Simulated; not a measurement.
# AlH3 (R-3c): V_H, q = +1, part 2 of 2

Aim: the structure, spin and electronic states of V_H in AlH3 (R-3c) with charge +1. The model is a cell of 64 host atoms with 1 H taken out.

Plane-wave PAW DFT, r2SCAN; relaxation and single points of a defect supercell at fixed charge in a uniform background.

So far: Set-up; Relaxing the atoms, r2SCAN.

## (3) Single point

Level of this step: plane-wave PAW DFT, r2SCAN; single point of a charged defect supercell on the structure relaxed with r2SCAN.

Defect states can disperse in a cell of this size, so the energy is taken again at a 2×2×2 shifted mesh, on the relaxed structure. This run also reports how far each state near the gap is spread.

The sampling is now a 2×2×2 shifted mesh.

Contents of qp1.point/input.yaml:

```yaml
crystal:
  checkpoint: "../qp1.relax.run"
  host: checkpoint
total_charge: 1
basis:
  ecutwfc: 500
  xc_grid: 2
hamiltonian:
  xc: r2scan
kpoints:
  mp_grid: { grid: [2, 2, 2], shift: [0.5, 0.5, 0.5] }
scf:
  occupations: { method: fermi_dirac, width: 0.01 }
  max_iter: 80
output:
  forces: true
  eigenvalues: true
  charged_corrections:
    epsilon: [4.62, 4.62, 4.82]
    static_epsilon: [11.29, 11.29, 13.67]
    defect_position: [0.375, 0.55869, 0.69131]
  eigenstates: { localisation: true }
  populations: true
  band_densities: [{ bands: [v1, v1] }, { bands: [c1, c1] }]
  write_density: true
  write_potential: true
  volumetric_format: npy
checkpoint:
  read: "../qp1.relax.run"
  write: "../qp1.point.run"
  compress: false
  write_wavefunctions: false
  write_every: 100000
```

On the command line:

```bash
$ dft run input.yaml --threads 2 --pin off --max-ram 3768MiB --backend cpu --events-out ev --progress --plain --runs-dir out
```

Numbers of over 12 decimals in the logs are rounded to 6 here.

What it wrote:

```text
[...]
crystal.checkpoint: the structure is that of <dir>, a `relax` run, at its step 5: its result, under r2scan at a charge of 1 e; 63 atoms read, 0 with a starting moment; crystal.structure_sha256 for this input is
[...]
Crystal: 63 atoms, lattice volume = 533.723 Å³
Basis set: ecut = 500 eV, 13541 PW (Γ), exchange–correlation on 144×144×144 points (8 copies of the dense FFT grid, shifted against one another)
Bands: 110, of which v1, the nominal top of the filled ones, is band 47 counted from 1 (46 counted from 0)
Symmetry: 1 space group operations
[...]
k-points: 4 of 8 (time reversal used)
[...]
SCF iter   5: F=-9402.775927 eV  HF=-9402.775927 eV  |F-HF|=3.43e-8  |Δ(HF+E_count)|=   9.22e-7  Δρ=2.39e-6  dr2=3.24e-8  dr2_τ=8.09e-10  ethr=1.06e-10  ⟨swp⟩=14.0  Hψ=3267  notcnv=0
SCF 1 converged in 5 iterations: F = -9402.775927 eV  dr2 = 3.24e-8
[...]
SCF converged after 5 iterations
Free energy (F): -9402.775927 eV
[...]
Internal energy: -9402.775927 eV  (E = F + TS)
E sigma→0 (E₀):  -9402.775927 eV
Fermi energy:    2.679447 eV
[...]
--- Forces (eV/Å), atoms counted from 1 ---
  atom   1  Al    -0.00868811     0.01820236    -0.02427558
  atom   2  Al     0.00397074    -0.00492539    -0.01505257
  [... 10 atoms left out ...]
  atom  13  H     -0.05222164     0.00922198     0.00557164
  [... 9 atoms left out ...]
  atom  23  H      0.00814670     0.05711670     0.03780932
  [... 1 atom left out ...]
  atom  25  Al     0.05896401    -0.03667542    -0.07211431
  [... 1 atom left out ...]
  atom  27  H     -0.02120709    -0.03501812    -0.00280703
  atom  28  H     -0.05425846     0.02191860    -0.03935616
  [... 1 atom left out ...]
  atom  30  H      0.02021514     0.04902715    -0.00532179
  atom  31  H      0.06844165    -0.00478764     0.01156196
  [... 10 atoms left out ...]
  atom  42  H     -0.03111737    -0.06220297    -0.01161123
  [... 12 atoms left out ...]
  atom  55  H      0.04082583    -0.00175333     0.00211082
  [... 1 atom left out ...]
  atom  57  Al     0.00329744    -0.06529600     0.07427180
  [... 6 atoms left out ...]
  max |Σ_I F_I| component: 2.17e-4 eV/Å
[...]
F Makov-Payne    = n/a  (the rows are of the electrons' constant alone; dft place-levels tells what screens the charge)
[...]
--- Band table (eV) ---
[...]
[... further k-points left out ...]
--- Löwdin populations: 63 sites ---
  site symbol       q [e]
     0     Al      2.1660
     1     Al      2.1774
  [... 10 atoms left out ...]
    12      H      1.2480
  [... 9 atoms left out ...]
    22      H      1.2354
  [... 1 atom left out ...]
    24     Al      2.1207
  [... 1 atom left out ...]
    26      H      1.2330
    27      H      1.2354
  [... 1 atom left out ...]
    29      H      1.2480
    30      H      1.2514
  [... 10 atoms left out ...]
    41      H      1.2513
  [... 12 atoms left out ...]
    54      H      1.2331
  [... 1 atom left out ...]
    56     Al      2.1205
  [... 6 atoms left out ...]
  spilling = 0.009293 (of n_electrons = 94.000000)
--- Band densities, each state counted as filled ---
  window                                       electrons  max residual (eV)  cut levels
  bands: [v1, v1]                               2.000000             2.3e-9           0
  bands: [c1, c1]                               2.000000             4.3e-4           0
```

It took 45 s on 2 threads of Arm Neoverse V2, shared host; peak memory 1.3 GiB; 87 s of CPU time.

Under r2SCAN at a 2×2×2 shifted mesh the largest force component on this structure is 0.09 eV/Å.

States next to the filling edge at the first k-point, on the run's own zero (eigenstates.tsv). The participation number counts the atoms that a state is spread over, of 63; bands count from 0.

```csv
spin,band,energy (eV),occupation,participation,largest share on,share
both,41,0.238,2.00,36.4,H35,0.06
both,42,0.264,2.00,41.2,H60,0.04
both,43,0.678,2.00,35.3,H42,0.05
both,44,0.760,2.00,22.8,H59,0.09
both,45,0.798,2.00,32.9,H22,0.05
both,46,0.823,2.00,38.2,H5,0.04
both,47,4.454,0.00,48.3,Al57,0.04
both,48,4.989,0.00,32.9,Al25,0.08
both,49,5.425,0.00,55.8,Al49,0.03
both,50,5.489,0.00,58.9,Al25,0.02
both,51,5.559,0.00,55.9,Al25,0.03
```

Under r2SCAN at the first k-point of a 2×2×2 shifted mesh, the highest filled state is spread over 38 of 63 atoms, and the lowest empty one, 3.63 eV above it, is spread over 48 of 63 atoms.

Valence electrons by atom (Löwdin), nearest atoms first, with the excess over far atoms of the same element, which can also hold differences between inequivalent host sites (the log counts sites from 0):

| atom | distance from the centre (Å) | electrons | excess |
| --- | --- | --- | --- |
| Al25 | 2.02 | 2.121 | -0.049 |
| Al57 | 2.03 | 2.121 | -0.049 |
| H30 | 2.30 | 1.248 | 0.002 |
| H13 | 2.31 | 1.248 | 0.002 |
| H55 | 2.34 | 1.233 | -0.013 |
| H27 | 2.34 | 1.233 | -0.013 |
| H28 | 2.37 | 1.235 | -0.011 |
| H23 | 2.38 | 1.235 | -0.011 |

Smooth density of the highest filled band in the ac plane at fractional y = 0.561, through the centre, with atoms of H within 0.45 Å of it.

Values in units of 1e-2 Å⁻³, 13 rows by 16 columns, each cell a mean:
```
0.2 0.2 0.1 0.1 0.8 1.7 1.0 0.2 0.2 0.2 0.1 0.1 0.8 1.9 1.0 0.2
0.1 0.3 0.2 0.0 0.1 0.6 0.6 0.2 0.1 0.2 0.1 0.0 0.1 0.5 0.5 0.1
0.2 0.3 0.2 0.0 0.0 0.0 0.1 0.1 0.2 0.3 0.2 0.1 0.2 0.4 0.2 0.1
0.1 0.3 0.2 0.1 0.0 0.0 0.0 0.0 0.1 0.2 0.2 0.1 0.4 1.8 1.8 0.3
0.1 0.1 0.1 0.1 0.0 0.0 0.0 0.0 0.0 0.1 0.1 0.1 0.2 0.7 1.8 0.6
0.1 0.1 0.1 0.2 0.3 0.2 0.1 0.0 0.0 0.0 0.1 0.2 0.4 0.4 0.3 0.2
0.2 0.2 0.1 0.2 0.9 1.5 0.6 0.1 0.1 0.1 0.1 0.2 0.9 1.5 0.7 0.1
0.2 0.4 0.2 0.1 0.4 1.2 1.0 0.3 0.2 0.3 0.1 0.1 0.3 1.0 0.8 0.2
0.1 0.2 0.1 0.0 0.1 0.3 0.3 0.1 0.0 0.2 0.2 0.1 0.1 0.2 0.2 0.1
0.1 0.3 0.2 0.1 0.6 1.5 0.8 0.1 0.0 0.0 0.1 0.1 0.4 1.2 0.7 0.1
0.1 0.1 0.1 0.1 0.4 2.9 3.7 0.7 0.1 0.0 0.0 0.0 0.2 1.6 2.8 0.6
0.1 0.1 0.1 0.1 0.2 0.5 1.3 0.7 0.1 0.1 0.1 0.1 0.2 0.2 0.7 0.5
0.1 0.0 0.1 0.2 0.6 0.6 0.3 0.1 0.1 0.1 0.1 0.3 0.8 0.9 0.3 0.1
```
Columns run along a (9.4 Å), rows up along c (9.4 Å). Atoms in or near the plane, at fractional coordinates: H at (0.37, 0.19), H at (0.31, 0.44), H at (0.31, 0.93), H at (0.88, 0.19), H at (0.87, 0.69), H at (0.81, 0.94).

Smooth density of the lowest empty band in the ac plane at fractional y = 0.561, through the centre, with atoms of H within 0.45 Å of it.

Ten steps, logarithmic in the rise over the least value, from '_' (0.000 Å⁻³) to '@' (0.084 Å⁻³), each cell a mean:
```
++**++--____..--++**##**++====--..__..::::..::====++
++++++--....::::::==++**++====--..__..::::::..::==++
==++==--::--==++==::::--======--::__..::::::....::==
--==------==******++==::::------::____..::::::....::
..::::::--++**######**++--::::::..____..::----::..__
__....::--++**##%%%%##**++--::..______..::--==--::..
______..--==**##%%%%%%##**++--..______..::==++==--..
..______::--++##%%%%@@%%##**==::..____....--++++--::
..________::==**%%@@@@@@%%##++--..____....::--==--::
::..________::++##%%@@@@@@%%**==::____..::--====----
--::..________--**%%@@@@@@%%##==::____..::--======--
----::......::::--**%%@@@@%%##++::______..--==++==--
====--....::--======**########++::__......::==++++==
======::..::==++++==--==++++++==::::----::..::--====
======--..::==++++++==----------::--======--....--==
--==--::....--==++++==--::::----::--========::....::
..::::::..__::--==++==--::..::::::::--======--::____
____....______::--====--::..........::--======--..__
________________::------::......______..::--==--..__
__________......::::--::....______________::--==::..
::........::::----====--::..____________..::--====--
==--::....::--==++++++++==::..__________..--==++++++
**++--::..::--++******++++==::..________..::==++****
****==::....--==**####**====--::____......::--++++++
```
Columns run along a (9.4 Å), rows up along c (9.4 Å). Atoms in or near the plane, at fractional coordinates: H at (0.37, 0.19), H at (0.31, 0.44), H at (0.31, 0.93), H at (0.88, 0.19), H at (0.87, 0.69), H at (0.81, 0.94).

Electrostatic potential energy in the ac plane at fractional y = 0.561, through the centre, with atoms of H within 0.45 Å of it. With pseudopotentials it is smooth inside the atoms' cores, unlike the true potential.

Values in eV, 13 rows by 16 columns, each cell a mean:
```
-14  -5   5   6   4  -2  -5 -13 -14  -5   4   6   5  -1  -5 -13
 -6  -3   4   6   5   4   4  -1  -7  -3   3   5   4   4   4  -1
  5   4   6   6   5   5   5   6   5   4   5   6   4   3   5   6
  7   7   7   7   6   5   5   6   7   7   7   7   5  -7  -5   6
  6   7   7   7   6   5   4   4   6   7   7   7   6   1  -8   3
 -1   5   7   7   6   3  -2  -3   2   6   7   7   6   1  -8  -9
-12  -1   6   7   4  -1  -7 -14 -10   1   6   7   4  -1  -9 -13
-13  -6   4   5   5   2  -1 -11 -14  -9   3   5   5   3   1  -8
  1   2   5   5   4   4   4   2  -5  -4   2   5   4   4   5   4
  6   6   6   7   5  -1   3   6   5   4   5   6   5  -1   2   6
  7   7   7   7   6  -6 -11   5   7   6   6   7   6  -4 -12   4
  4   7   7   7   6   2  -4  -1   4   7   7   7   6   2  -4  -1
 -8   3   7   7   5   1 -11 -13  -8   3   6   7   5   1 -11 -13
```
Columns run along a (9.4 Å; values clipped at the 3rd and 97th percentile), rows up along c (9.4 Å). Atoms in or near the plane, at fractional coordinates: H at (0.37, 0.19), H at (0.31, 0.44), H at (0.31, 0.93), H at (0.88, 0.19), H at (0.87, 0.69), H at (0.81, 0.94).

## (4) A variation

The first relaxation is repeated from another random start, with a change in its input.

Contents of qp1.try1/input.yaml:

```yaml
crystal:
  lattice:
    - [4.43282731, 2.55929407, 7.84086129]
    - [-4.43282731, 2.55929407, 7.84086129]
    - [0.0, -5.11858805, 7.84086132]
  atoms:
    - { symbol: Al, position: [0.25, 0.25, 0.25] }
    - { symbol: Al, position: [0.0, 0.0, 0.0] }
[... 10 atom lines left out ...]
    - { symbol: H, position: [0.43866411, 0.31133589, 0.625] }
    - { symbol: H, position: [0.125, 0.43866411, 0.81133589] }
[... 8 atom lines left out ...]
    - { symbol: H, position: [0.31133589, 0.625, 0.43866411] }
[... 1 atom line left out ...]
    - { symbol: Al, position: [0.25, 0.75, 0.75] }
[... 1 atom line left out ...]
    - { symbol: H, position: [0.18866411, 0.875, 0.56133589] }
    - { symbol: H, position: [0.43866411, 0.81133589, 0.625] }
[... 1 atom line left out ...]
    - { symbol: H, position: [0.31133589, 0.625, 0.93866411] }
    - { symbol: H, position: [0.06133589, 0.68866411, 0.875] }
[... 10 atom lines left out ...]
    - { symbol: H, position: [0.68866411, 0.375, 0.56133589] }
[... 2 atom lines left out ...]
    - { symbol: H, position: [0.625, 0.43866411, 0.81133589] }
[... 9 atom lines left out ...]
    - { symbol: H, position: [0.56133589, 0.68866411, 0.375] }
[... 1 atom line left out ...]
    - { symbol: Al, position: [0.5, 0.5, 0.5] }
[... 5 atom lines left out ...]
    - { symbol: H, position: [0.56133589, 0.68866411, 0.875] }
  host:
    repeats: [2, 2, 2]
    atoms:
      - { symbol: Al, position: [0.5, 0.5, 0.5] }
      - { symbol: Al, position: [0.0, 0.0, 0.0] }
      # ... 6 more atoms of the perfect host
total_charge: 1
basis:
  ecutwfc: 500
  xc_grid: 2
hamiltonian:
  xc: r2scan
kpoints:
  mp_grid: { grid: [1, 1, 1] }
scf:
  occupations: { method: fixed }
  max_iter: 80
output:
  forces: true
  charged_corrections:
    epsilon: [4.62, 4.62, 4.82]
    static_epsilon: [11.29, 11.29, 13.67]
    defect_position: [0.375, 0.55869, 0.69131]
relax:
  f_tol: 0.03
  max_steps: 40
  random_displacement: { amplitude: 0.1, seed: 4357 }
```

What it wrote:

```text
[...]
Crystal: 63 atoms, lattice volume = 533.723 Å³
Basis set: ecut = 500 eV, 13541 PW (Γ), exchange–correlation on 144×144×144 points (8 copies of the dense FFT grid, shifted against one another)
Bands: 110, of which v1, the nominal top of the filled ones, is band 47 counted from 1 (46 counted from 0)
Symmetry: 1 space group operations
k-points: 1
[...]
SCF iter   1: F=—  HF=-9397.708363 eV  |F-HF|=—  |Δ(HF+E_count)|=         —  Δρ=1.00e-2  dr2=1.40e0  dr2_τ=2.69e-1  ethr=1.77e-3  ⟨swp⟩=5.0  Hψ=373  notcnv=0  defer=61
[...]
SCF iter   3: F=—  HF=-9397.637065 eV  |F-HF|=—  |Δ(HF+E_count)|=   4.76e-2  Δρ=1.10e-3  dr2=6.16e-3  dr2_τ=1.98e-4  ethr=3.50e-4  ⟨swp⟩=4.0  Hψ=106  notcnv=0  defer=6
automatic band count: iteration 3 solves 55 bands in place of 110: the levels show a gap, and the empty bands left out lie too high to hold charge; the band table lists the bands solved (type scf.n_extra_bands for more)
SCF iter   4: F=—  HF=-9397.640239 eV  |F-HF|=—  |Δ(HF+E_count)|=   3.17e-3  Δρ=3.79e-4  dr2=8.64e-4  dr2_τ=1.49e-5  ethr=6.56e-6  ⟨swp⟩=3.0  Hψ=104  notcnv=0  defer=6
[...]
SCF iter   6: F=-9397.640818 eV  HF=-9397.640818 eV  |F-HF|=3.77e-7  |Δ(HF+E_count)|=   1.05e-5  Δρ=1.39e-5  dr2=1.09e-6  dr2_τ=1.33e-8  ethr=2.35e-8  ⟨swp⟩=4.0  Hψ=199  notcnv=0
SCF 1 converged in 6 iterations: F = -9397.640818 eV  dr2 = 1.09e-6
[...]
relax step   1: F+E_penalty+E_count = -9397.64081825 eV  Δ(F+E_penalty+E_count) = +0.000e0 eV  max|allowed force component| = 2.937e0 eV/Å  Δτ_max = 0.0000 Å  (6 SCF iters, dr2 threshold 2.25e-5 eV, accepted)
[...]
relax step   2: F+E_penalty+E_count = -9400.31852484 eV  Δ(F+E_penalty+E_count) = -2.678e0 eV  max|allowed force component| = 1.191e0 eV/Å  Δτ_max = 0.1947 Å  (5 SCF iters, dr2 threshold 1.00e-4 eV, accepted)
[...]
relax step   5: F+E_penalty+E_count = -9401.37313798 eV  Δ(F+E_penalty+E_count) = -6.266e-8 eV  max|allowed force component| = 2.970e-2 eV/Å  Δτ_max = 0.0000 Å  (3 SCF iters, accepted)
NSCF: frozen V_eff on 1 k-points
[...]
SCF 6 converged in 2 iterations: F = -9401.373138 eV  dr2 = 1.04e-9
[...]
SCF converged after 2 iterations
Free energy (F): -9401.373138 eV
[...]
Internal energy: -9401.373138 eV  (E = F + TS)
E sigma→0 (E₀):  -9401.373138 eV
Fermi energy:    0.866797 eV
[...]
--- Forces (eV/Å), atoms counted from 1 ---
  atom   1  Al     0.00117932     0.01573709    -0.00381042
  atom   2  Al    -0.00253547    -0.01454774     0.01129282
  [... 10 atoms left out ...]
  atom  13  H      0.00162669    -0.00166552     0.01351805
  [... 9 atoms left out ...]
  atom  23  H     -0.00213638     0.01036988    -0.01250608
  [... 1 atom left out ...]
  atom  25  Al    -0.00591732    -0.00039372     0.00582807
  [... 1 atom left out ...]
  atom  27  H      0.01337286    -0.01123961     0.01503857
  atom  28  H     -0.00786387    -0.00208552     0.00998513
  [... 1 atom left out ...]
  atom  30  H     -0.00563777     0.00409939    -0.01924904
  atom  31  H     -0.01603952     0.00501309     0.00114945
  [... 10 atoms left out ...]
  atom  42  H      0.01764437     0.00895664     0.01049064
  [... 12 atoms left out ...]
  atom  55  H     -0.00386297    -0.01652738    -0.01609085
  [... 1 atom left out ...]
  atom  57  Al     0.00178932    -0.00396186    -0.01398456
  [... 6 atoms left out ...]
  max |Σ_I F_I| component: 1.21e-4 eV/Å
[...]
--- Band table (eV) ---
[...]
--- Relaxed structure (5 steps of the walk, 5 accepted, 0 SCFs on fresh bases) ---
  F+E_penalty+E_count = -9401.37313798 eV   max|allowed force component| = 2.970e-2 eV/Å
  atoms:
    - { symbol: Al, position: [0.250613, 0.247884, 0.251344] }
    - { symbol: Al, position: [-0.006603, 0.005100, 0.008343] }
    [... 10 atoms left out ...]
    - { symbol: H, position: [0.438124, 0.318930, 0.627665] }
    [... 9 atoms left out ...]
    - { symbol: H, position: [0.314555, 0.621042, 0.443226] }
    [... 1 atom left out ...]
    - { symbol: Al, position: [0.227330, 0.784404, 0.761237] }
    [... 1 atom left out ...]
    - { symbol: H, position: [0.192709, 0.864354, 0.566128] }
    - { symbol: H, position: [0.436063, 0.806330, 0.628667] }
    [... 1 atom left out ...]
    - { symbol: H, position: [0.312136, 0.621495, 0.931284] }
    - { symbol: H, position: [0.067695, 0.687854, 0.869776] }
    [... 10 atoms left out ...]
    - { symbol: H, position: [0.682029, 0.380462, 0.562022] }
    [... 12 atoms left out ...]
    - { symbol: H, position: [0.558027, 0.683884, 0.384842] }
    [... 1 atom left out ...]
    - { symbol: Al, position: [0.523273, 0.488942, 0.464786] }
    [... 6 atoms left out ...]
```

Elapsed: 36 s, on 2 threads; peak memory 0.74 GiB.

The change under test: another random start. Keys that steer the run, such as step limits, occupations and the start, can differ too, as the input shows.

Relaxation path:

```csv
step,energy less that of the first step (eV),largest force component (eV/Å)
1,0.0000,2.9369
2,-2.6777,1.1910
3,-3.6559,0.2654
4,-3.7323,0.0298
5,-3.7323,0.0297
```

The atoms that moved most (Å, from the sites as typed, ahead of the random displacement, the mean shift of all atoms taken out):

```csv
atom,dx,dy,dz,length
Al57,0.149,0.214,-0.179,0.316
Al25,-0.256,-0.025,0.181,0.315
H37,0.017,0.218,-0.106,0.243
H29,-0.193,0.093,0.110,0.241
H35,0.075,-0.126,0.001,0.146
Al32,0.066,0.026,-0.055,0.090
Al2,-0.055,-0.045,0.054,0.090
H13,-0.039,0.006,0.077,0.087
```

With the change (another random start) the relaxation ends 0.003 eV above the first, level with it.

From the caveats of place-levels on the r2SCAN run of this state at a 2×2×2 shifted mesh, each cut to its opening words:

- charge +1: how wide its charge is, is not read beside other atoms or cores, and a band state would take no correction
- charge +1: its alignment with the host at atomic sites is doubtful: the cell is too small to show whether the defect's potential has decayed: take a larger one
- charge +1: its sublattices stand up to 0.0139 Å off the host's, which by the two runs' forces adds about +0.02 eV to its energy against the host's, and moves the band [...]

The relaxation ends 59 meV an atom lower than the displaced start, with a largest force component of 0.030 eV/Å.

## (5) What came out

* charge: +1
* total moment: none, the run has no spin polarisation
* energy gained in the first finished relaxation of this state as set up: 1.79 eV, from the randomly displaced start
* largest displacement from the ideal sites: 0.32 Å
* atoms nearest to the centre: Al 2.02, Al 2.03, H 2.30, H 2.31, H 2.34, H 2.34, H 2.37, H 2.38, H 2.39, H 2.39 Å
* correction by place-levels, image charge and alignment (r2SCAN): 0.15 eV
* highest filled state at the first k-point: spread over 38 of 63 atoms
* lowest empty state at the first k-point: 3.63 eV above it, spread over 48 of 63 atoms

What this shows: At charge +1 the cell relaxes by 1.79 eV from its start (a figure that depends in part on that start) in its first finished relaxation; after the last one (r2SCAN) atoms stand up to 0.32 Å from the ideal sites; at the first k-point the highest filled state is spread over 38 of 63 atoms and the lowest empty one lies 3.63 eV above it. place-levels (r2SCAN) holds charge +1 at 0 μB, and puts (+1/0) at 2.81 eV above the valence top, with a gap of 3.03 eV. The energy fell by 1.792 eV from the randomly displaced start; against the sites as typed, Al25 ends farthest off, by 0.32 Å, once the mean shift is taken out. With the change (another random start) the relaxation ends 0.003 eV above the first, level with it. What this leaves open: the images are only 8.9 Å apart; r2SCAN makes the gap too small and tends to spread out bound carriers.

[Logs are printed without paths, hosts, clocks, repeated set-up lines and the standing remarks that a program may print on its own settings, such as how far it seeks lower states.]

[Hosts, paths, dates, database ids (printed as entryN), source tags and the programs' standing remarks are cut or masked in the printed files.]

[A defect's name tells the site on which it was built; relaxed atoms can leave that site.]

[For some hosts the program warned that the k-mesh of the response run may be too coarse for force constants and the static dielectric constant; such warnings are not shown here.]
